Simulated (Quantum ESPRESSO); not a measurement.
Computed results, one entry a study.

```
! title: BP (F-43m): from the cell to the phonon bands
! method: DFT LDA, scalar-relativistic, plane waves, PseudoDojo norm-conserving pseudopotentials
! program: Quantum ESPRESSO 7.5
! settings of one run: cutoff 84 Ry, 12×12×12 k-mesh, fixed occupations, response threshold 1.00e-18, field response on, 4×4×4 q-mesh
! notes: These are harmonic frequencies at zero temperature: anharmonic shifts and linewidths and thermal expansion are left out.
! space group after relaxation: F-43m
! volume per atom: 11.3 Å³
! gap on the k-mesh: 1.16 eV
! highest optical zone-centre mode (no LO-TO term): 821.2 cm⁻¹
! highest mode moved by the LO-TO term: 828.6 cm⁻¹
! mean high-frequency dielectric constant: 9.16
! largest Born charge in size (third of the trace): 0.645 e
! mean static dielectric constant: 9.33
! q mesh: 4×4×4
! lowest mode on the q mesh (acoustic ones at the zone centre apart): 179.0 cm⁻¹
! zero-point energy per atom: 102.9 meV
! heat capacity at 300 K: 14.5 J/(mol atoms K)
! vibrational entropy at 300 K: 9.84 J/(mol atoms K)
! imaginary modes on the q mesh: none
CELL_PARAMETERS angstrom
-2.24355 0.00000 2.24355
0.00000 2.24355 2.24355
-2.24355 2.24355 0.00000
ATOMIC_POSITIONS crystal
B 0.00000 0.00000 0.00000
P 0.25000 0.25000 0.25000
```

Wall times in the study that this comes from, which may hold more runs than are used here (LDA, BP, 2 atoms), on shared hosts:

| program | run | k-mesh | cutoff | q-mesh | hardware | runs | wall time |
| --- | --- | --- | --- | --- | --- | --- | --- |
| Quantum ESPRESSO's pw.x | SCF | 6×6×6 | 84 Ry | – | 4 MPI ranks of Arm Neoverse V2 | 1 | 1.5 s |
| Quantum ESPRESSO's pw.x | cell relaxation | 10×10×10 | 101 Ry | – | 4 MPI ranks of Arm Neoverse V2 | 1 | 15 s |
| Quantum ESPRESSO's pw.x | SCF | 12×12×12 | 84 Ry | – | 4 MPI ranks of Arm Neoverse V2 | 3 | 4.4 to 4.6 s each |
| Quantum ESPRESSO's ph.x | phonons by linear response | 12×12×12 | 84 Ry | 4×4×4 | 4 MPI ranks of Arm Neoverse V2 | 1 | 36 min |
| Quantum ESPRESSO's q2r.x | real-space force constants | 12×12×12 | 84 Ry | 4×4×4 | 1 thread of Arm Neoverse V2 | 1 | 0.48 s |
| Quantum ESPRESSO's matdyn.x | phonon dispersion | 12×12×12 | 84 Ry | 4×4×4 | 1 thread of Arm Neoverse V2 | 2 | 0.48 s each |
| Quantum ESPRESSO's matdyn.x | phonon density of states | 12×12×12 | 84 Ry | 4×4×4 | 1 thread of Arm Neoverse V2 | 1 | 7.5 s |
| Quantum ESPRESSO's dynmat.x | zone-centre modes, IR and Raman | 12×12×12 | 84 Ry | – | 1 thread of Arm Neoverse V2 | 3 | 0.47 s each |
| Quantum ESPRESSO's dynmat.x | zone-centre modes, IR and Raman (altered settings) | 12×12×12 | 84 Ry | – | 1 thread of Arm Neoverse V2 | 1 | 0.47 s |
| Quantum ESPRESSO's ph.x | phonons by linear response | 12×12×12 | 84 Ry | – | 4 MPI ranks of Arm Neoverse V2 | 2 | 48 to 51 s each |

Each time is that of one step. Some steps read the files of earlier runs, which need not all be listed here.

[Host names and launcher messages were left out of these logs when they were recorded.]

[Logs are printed without paths, hosts, clocks, repeated set-up lines and the standing remarks that a program may print on its own settings, such as how far it seeks lower states.]

[Hosts, paths, dates, database ids (printed as entryN), source tags and the programs' standing remarks are cut or masked in the printed files.]
